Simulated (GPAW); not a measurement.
**Cost against accuracy in the optics of WS2 (model structure)**

Settings are changed, step by step, from a base run on WS2 (model structure). The cell was made here by substitution or stacking, whether or not such a phase is known. The cell given below was relaxed beforehand with the unnamed code.

Method: DFT, PBE, plane-wave PAW (GPAW data sets), scalar-relativistic, RPA, optical limit, in GPAW 26.7.0.

Most raw output is cut from this account.

### Step 1. Set-up

The cell holds 3 atoms: 1 W and 2 S. Its edges and angles: a = 3.212 Å, b = 3.212 Å, c = 19.057 Å, α = 90.0°, β = 90.0°, γ = 60.0°. All Mo replaced by W in a single layer of MoS2. Vacuum lies along c.

Coordinates:

```
W S
1.0
     3.21242    0.00000    0.00000
     1.60621    2.78204    0.00000
     0.00000    0.00000   19.05750
W S
1 2
Direct
  0.33333 0.33333 0.50000
  0.00000 0.00000 0.41732
  0.66667 0.66667 0.58268
```

### Step 2. Bands for the response

At the fixed density, many empty bands are solved on the mesh of the response, since the spectrum sums over them.

This step: DFT, PBE, plane-wave PAW (GPAW data sets), scalar-relativistic, bands at fixed density (GPAW 26.7.0).

nscf.py

```python
from ase.dft.bandgap import bandgap
from gpaw import GPAW, FermiDirac

calc = GPAW('gs.gpw').fixed_density(kpts={'size': (24, 24, 1), 'gamma': True}, nbands=38, convergence={'bands': 32},
                                    occupations=FermiDirac(0.05), txt='nscf.txt')
print('gap (eV)', bandgap(calc, output=None)[0])
print('direct gap (eV)', bandgap(calc, direct=True, output=None)[0])
calc.write('full.gpw', mode='all')
```

On the command line:

```sh
$ OMP_NUM_THREADS=1 python nscf.py
```

Run time: 3.1 min. Hardware: 1 thread of Arm Neoverse V2, shared host; peak memory 0.41 GiB.

### Step 3. Dielectric function, RPA

Transitions between filled and empty bands, summed over the zone, give the optical response, so mesh, band count and broadening shape it.

The induced potential is part of this response.

This step: DFT, PBE, plane-wave PAW (GPAW data sets), scalar-relativistic, RPA, optical limit (GPAW 26.7.0).

df.py

```python
from gpaw.response.df import DielectricFunction

df = DielectricFunction('full.gpw', frequencies={'type': 'nonlinear', 'domega0': 0.03, 'omega2': 8},
                        ecut=50,
                        eta=0.1,
                        nbands=32,
                        truncation='2D',
                        rate=0.2,
                        txt='df.txt')
for direction in ['x', 'z']:
    df.get_polarizability(xc='RPA', direction=direction, filename=f'df_{direction}.csv')
```

On the command line:

```sh
$ OMP_NUM_THREADS=1 python df.py
```

Wall time 31 s (1 thread); peak memory 0.65 GiB.

Read-outs, printed or worked out from the files:

| Property | Result |
| --- | --- |
| strongest absorbance peak | 6.677 eV |
| peak absorbance | 17.24 % |

The absorbance of the free sheet, E ∥ x has structure finer than the step of the table below, so its rows give means over 0.5 eV, whole bins alone (the curve runs from 0.619 to 10.9 eV). Peaks (eV: height): 1.04: 11.2, 5.17: 15.9, 6.66: 17.2, 9.09: 12.3, 10.03: 10.9.

Table of absorbance of the free sheet, E ∥ x by photon energy; means over each step:

```
photon energy (eV)  absorbance of the free sheet, E ∥ x (%)
               1.0                                     9.63
               1.5                                     5.84
               2.0                                     4.04
               2.5                                     4.44
               3.0                                     4.69
               3.5                                     5.66
               4.0                                     5.50
               4.5                                     8.13
               5.0                                     13.3
               5.5                                     13.5
               6.0                                     13.2
               6.5                                     15.8
               7.0                                     15.1
               7.5                                     11.4
               8.0                                     8.01
               8.5                                     9.59
               9.0                                     11.5
               9.5                                     10.1
              10.0                                     10.6
              10.5                                     9.61
```

### Step 4. Tetrahedron sum

Tetrahedron integration interpolates energies linearly between mesh points.

Changes to df.py since step 3:

```diff
@@ -7,5 +7,6 @@
                         truncation='2D',
+                        integrationmode='tetrahedron integration',
                         rate=0.2,
                         txt='df.txt')
-for direction in ['x', 'z']:
+for direction in ['x']:
     df.get_polarizability(xc='RPA', direction=direction, filename=f'df_{direction}.csv')
```

On the command line:

```sh
$ OMP_NUM_THREADS=1 python df.py
```

The job ended after 55 s (1 thread; peak memory 0.66 GiB).

Read-outs, printed or worked out from the files:

* strongest absorbance peak: 6.710 eV
* peak absorbance: 17.06 %

The tetrahedron sum gives smoother curves; where it departs from the point sum, at least one of the two isn't converged on this mesh.

The runs together. Absorbance of the free sheet against photon energy; read off at these points:

```
photon energy (eV)  base run (%)  tetrahedron sum (%)
             0.750          7.97                 6.63
             1.000          10.9                 9.19
             1.043          11.2                 9.70
             1.250          9.01                 8.41
             1.500          5.65                 5.43
             1.750          4.67                 3.87
             2.000          3.52                 3.34
             2.250          4.18                 3.55
             2.500          4.40                 4.22
             2.750          4.54                 4.35
             3.000          4.35                 4.70
             3.250          5.18                 5.49
             3.500          5.95                 5.85
             3.750          5.94                 5.82
             4.000          5.43                 5.64
             4.250          5.39                 6.00
             4.500          8.50                 7.31
             4.750          9.93                 9.68
             5.000          13.8                 12.7
             5.173          15.9                 15.0
             5.250          15.4                 15.1
             5.500          13.2                 12.8
             5.750          12.3                 12.4
             6.000          12.9                 13.1
             6.250          15.1                 14.6
             6.500          14.9                 15.3
             6.656          17.2                 16.9
             6.710          17.1                 17.1
             6.750          16.9                 16.9
             7.000          15.3                 15.4
             7.250          13.2                 12.9
             7.500          11.1                 11.9
             7.750          9.49                 9.51
             8.000          7.45                 7.90
             8.250          8.00                 7.94
             8.500          9.18                 9.70
             8.750          11.5                 11.5
             9.000          11.5                 12.2
             9.088          12.3                 12.7
             9.250          10.8                 11.4
             9.500          10.2                 10.2
             9.750          9.50                 9.83
            10.000          10.9                 10.4
            10.250          10.6                 10.0
            10.500          9.43                 9.02
            10.750          9.35                 9.25
```

The strongest peak goes from 6.68 to 6.71 eV, at about the same cost with the bands' step included (this step alone took 55 s, against 31 s). The two runs hold different numbers of directions, so their times don't compare closely.

### Step 5. Broadening, 0.02 eV

The broadening is typed; it stands in for lifetimes and for the finite mesh, and it sets peak heights.

Changes to df.py since step 4:

```diff
@@ -4,6 +4,5 @@
                         ecut=50,
-                        eta=0.1,
+                        eta=0.02,
                         nbands=32,
                         truncation='2D',
-                        integrationmode='tetrahedron integration',
                         rate=0.2,
```

On the command line:

```sh
$ OMP_NUM_THREADS=1 python df.py
```

Run time: 31 s. Hardware: 1 thread; peak memory 0.65 GiB.

The sum runs over mesh points 0.09 Å⁻¹ apart with no interpolation, so peaks are partly noise of the mesh, and the Drude plasma energy, a sum over the Fermi surface, isn't converged.

The absorbance of the free sheet has structure finer than the step of the table below, so its rows give means over 0.5 eV, whole bins alone (the curve runs from 0.619 to 10.9 eV). Peaks (eV: height): base run 1.04: 11.2, 5.17: 15.9, 6.66: 17.2, 9.09: 12.3, 10.03: 10.9; broadening, 0.02 eV 1.04: 14.4, 5.12: 19.8, 6.28: 17.7, 6.60: 20.8, 8.70: 13.3, 9.09: 15.2, 10.03: 12.0.

The runs together. Table of absorbance of the free sheet by photon energy; means over each step:

```
photon energy (eV)  base run (%)  broadening, 0.02 eV (%)
               1.0          9.63                     10.5
               1.5          5.84                     5.02
               2.0          4.04                     3.74
               2.5          4.44                     4.43
               3.0          4.69                     4.62
               3.5          5.66                     5.69
               4.0          5.50                     5.09
               4.5          8.13                     8.00
               5.0          13.3                     14.1
               5.5          13.5                     13.6
               6.0          13.2                     13.0
               6.5          15.8                     16.6
               7.0          15.1                     15.5
               7.5          11.4                     11.4
               8.0          8.01                     7.13
               8.5          9.59                     9.62
               9.0          11.5                     11.8
               9.5          10.1                     9.71
              10.0          10.6                     10.9
              10.5          9.61                     9.42
```

### Step 6. Another setting tried

In this try the input is made faulty on purpose, to show what that does.

Changes to df.py since step 5:

```diff
@@ -4,3 +4,3 @@
                         ecut=50,
-                        eta=0.02,
+                        eta=0.005,
                         nbands=32,
```

On the command line:

```sh
$ OMP_NUM_THREADS=1 python df.py
```

The job ended after 31 s (1 thread; peak memory 0.65 GiB).

The run finished. A setting was moved off its sound value on purpose, so it serves as a test and not as the result.

The fault put into the input: a broadening far under the mesh's level spacing.

The base run's input doesn't have this fault.

The absorbance of the free sheet has structure finer than the step of the table below, so its rows give means over 0.25 eV, whole bins alone (the curve runs from 0.619 to 10.9 eV). Peaks (eV: height): sound run 1.043: 11.2, 5.173: 15.9, 6.656: 17.2, 9.088: 12.3, 10.026: 10.9; this run 4.981: 18.5, 5.125: 22.5, 5.416: 18.8, 6.282: 18.8, 6.387: 18.2, 6.602: 23.5, 6.710: 21.0.

The runs together. Absorbance of the free sheet against photon energy; means over each step:

```
photon energy (eV)  sound run (%)  this run (%)
              0.75           8.03          7.76
              1.00           10.3          12.5
              1.25           8.85          8.68
              1.50           5.60          4.74
              1.75           4.62          4.63
              2.00           3.75          2.81
              2.25           4.18          3.98
              2.50           4.44          4.28
              2.75           4.40          4.60
              3.00           4.53          4.09
              3.25           5.25          5.12
              3.50           5.77          5.98
              3.75           5.78          5.85
              4.00           5.45          5.07
              4.25           5.71          4.22
              4.50           8.41          9.09
              4.75          10.00          9.56
              5.00           13.6          14.2
              5.25           15.3          16.9
              5.50           13.4          13.4
              5.75           12.4          11.8
              6.00           13.0          12.9
              6.25           14.8          15.6
              6.50           15.5          15.0
              6.75           16.8          18.3
              7.00           15.2          15.8
              7.25           13.2          13.3
              7.50           11.3          10.7
              7.75           9.54          9.28
              8.00           7.69          6.41
              8.25           8.01          7.36
              8.50           9.38          8.64
              8.75           11.3          12.3
              9.00           11.6          12.0
              9.25           11.1          10.8
              9.50           10.1          10.2
              9.75           9.68          9.06
             10.00           10.8          11.3
             10.25           10.5          10.9
             10.50           9.46          9.11
             10.75           9.30          9.21
```

### Step 7. Carrier damping, 0.01 eV

The Drude term's damping is changed.

Changes to df.py since step 6:

```diff
@@ -4,6 +4,6 @@
                         ecut=50,
-                        eta=0.005,
+                        eta=0.1,
                         nbands=32,
                         truncation='2D',
-                        rate=0.2,
+                        rate=0.01,
                         txt='df.txt')
```

On the command line:

```sh
$ OMP_NUM_THREADS=1 python df.py
```

The job ended after 31 s (1 thread; peak memory 0.65 GiB).

Numbers from this step:

| Item | Value |
| --- | --- |
| strongest absorbance peak | 6.677 eV |
| peak absorbance | 17.21 % |

The absorbance of the free sheet has structure finer than the step of the table below, so its rows give means over 0.5 eV, whole bins alone (the curve runs from 0.619 to 10.9 eV). Peaks (eV: height): base run 1.04: 11.2, 5.17: 15.9, 6.66: 17.2, 9.09: 12.3, 10.03: 10.9; carrier damping, 0.01 eV 1.04: 9.83, 5.17: 15.9, 6.66: 17.2, 9.09: 12.3.

The runs together. Table of absorbance of the free sheet by photon energy; means over each step:

```
photon energy (eV)  base run (%)  carrier damping, 0.01 eV (%)
               1.0          9.63                          8.01
               1.5          5.84                          5.06
               2.0          4.04                          3.58
               2.5          4.44                          4.15
               3.0          4.69                          4.49
               3.5          5.66                          5.52
               4.0          5.50                          5.39
               4.5          8.13                          8.04
               5.0          13.3                          13.2
               5.5          13.5                          13.5
               6.0          13.2                          13.1
               6.5          15.8                          15.8
               7.0          15.1                          15.1
               7.5          11.4                          11.4
               8.0          8.01                          7.98
               8.5          9.59                          9.57
               9.0          11.5                          11.5
               9.5          10.1                          10.1
              10.0          10.6                          10.6
              10.5          9.61                          9.59
```

The strongest peak stays at 6.68 eV, at about the same cost with the bands' step included (this step alone took 31 s, against 31 s). The two runs hold different numbers of directions, so their times don't compare closely.

### Step 8. Fewer bands

How many empty bands does the window need?

Changes to df.py since step 7:

```diff
@@ -5,5 +5,5 @@
                         eta=0.1,
-                        nbands=32,
+                        nbands=19,
                         truncation='2D',
-                        rate=0.01,
+                        rate=0.2,
                         txt='df.txt')
```

On the command line:

```sh
$ OMP_NUM_THREADS=1 python df.py
```

Run time: 17 s. Hardware: 1 thread; peak memory 0.65 GiB.

Read-outs, printed or worked out from the files:

| Item | Value |
| --- | --- |
| strongest absorbance peak | 5.163 eV |
| peak absorbance | 15.95 % |

The runs together. The absorbance of the free sheet by photon energy; read off at these points:

```
photon energy (eV)  base run (%)  fewer bands (%)
              1.00          10.9             10.9
              1.50          5.65             5.64
              2.00          3.52             3.51
              2.50          4.40             4.39
              3.00          4.35             4.34
              3.50          5.95             5.94
              4.00          5.43             5.41
              4.50          8.50             8.46
              5.00          13.8             13.8
              5.17          15.9             15.9
              5.50          13.2             12.9
              6.00          12.9                -
              6.50          14.9                -
              6.66          17.2                -
              7.00          15.3                -
              7.50          11.1                -
              8.00          7.45                -
              8.50          9.18                -
              9.00          11.5                -
              9.09          12.3                -
              9.50          10.2                -
             10.00          10.9                -
             10.50          9.43                -
```

The most distinct maxima of the absorbance of the free sheet (base run) lie at 1.04, 5.17, 6.66, 9.09 and 10.03 eV, the highest at 6.66 eV.

### Step 9. Results

```yaml
strongest_absorbance_peak: 6.68 eV
peak_absorbance: 17.2 %
```

In the base run the highest peak of the absorbance, the carriers’ rise at the lowest energies apart, is 17.2 % of normally incident light, at 6.68 eV (E ∥ x, up to 11 eV). The carriers' damping of 0.2 eV is typed, not computed; it shapes the response at the lowest energies. The run has no spin polarisation; magnetic order or correlation, untested here, could change the spectrum. Spin-orbit coupling is left out although heavy atoms are present. The sum runs over mesh points, so small or evenly spaced maxima can still be ripples of the mesh. The curves end at 11 eV, about where the summed bands run out. GPAW gives the polarisability directly, with the Coulomb interaction cut off across the sheet. In this version of GPAW the matrix elements of the optical limit are incomplete, which can lower ε − 1 by up to a tenth where first-row anions or d states rule, and shift it by more in d metals. GPAW's carrier term has the form −ωp²/(ω + i·rate)², which damps like twice the rate and fails at low energy, so the curves leave the lowest energies out.

[Machine, clock and banner lines and Python warnings are left out of the logs.]

[Logs are printed without paths, hosts, clocks, repeated set-up lines and the standing remarks that a program may print on its own settings, such as how far it seeks lower states.]

[Hosts, paths, dates, database ids (printed as entryN), source tags and the programs' standing remarks are cut or masked in the printed files.]
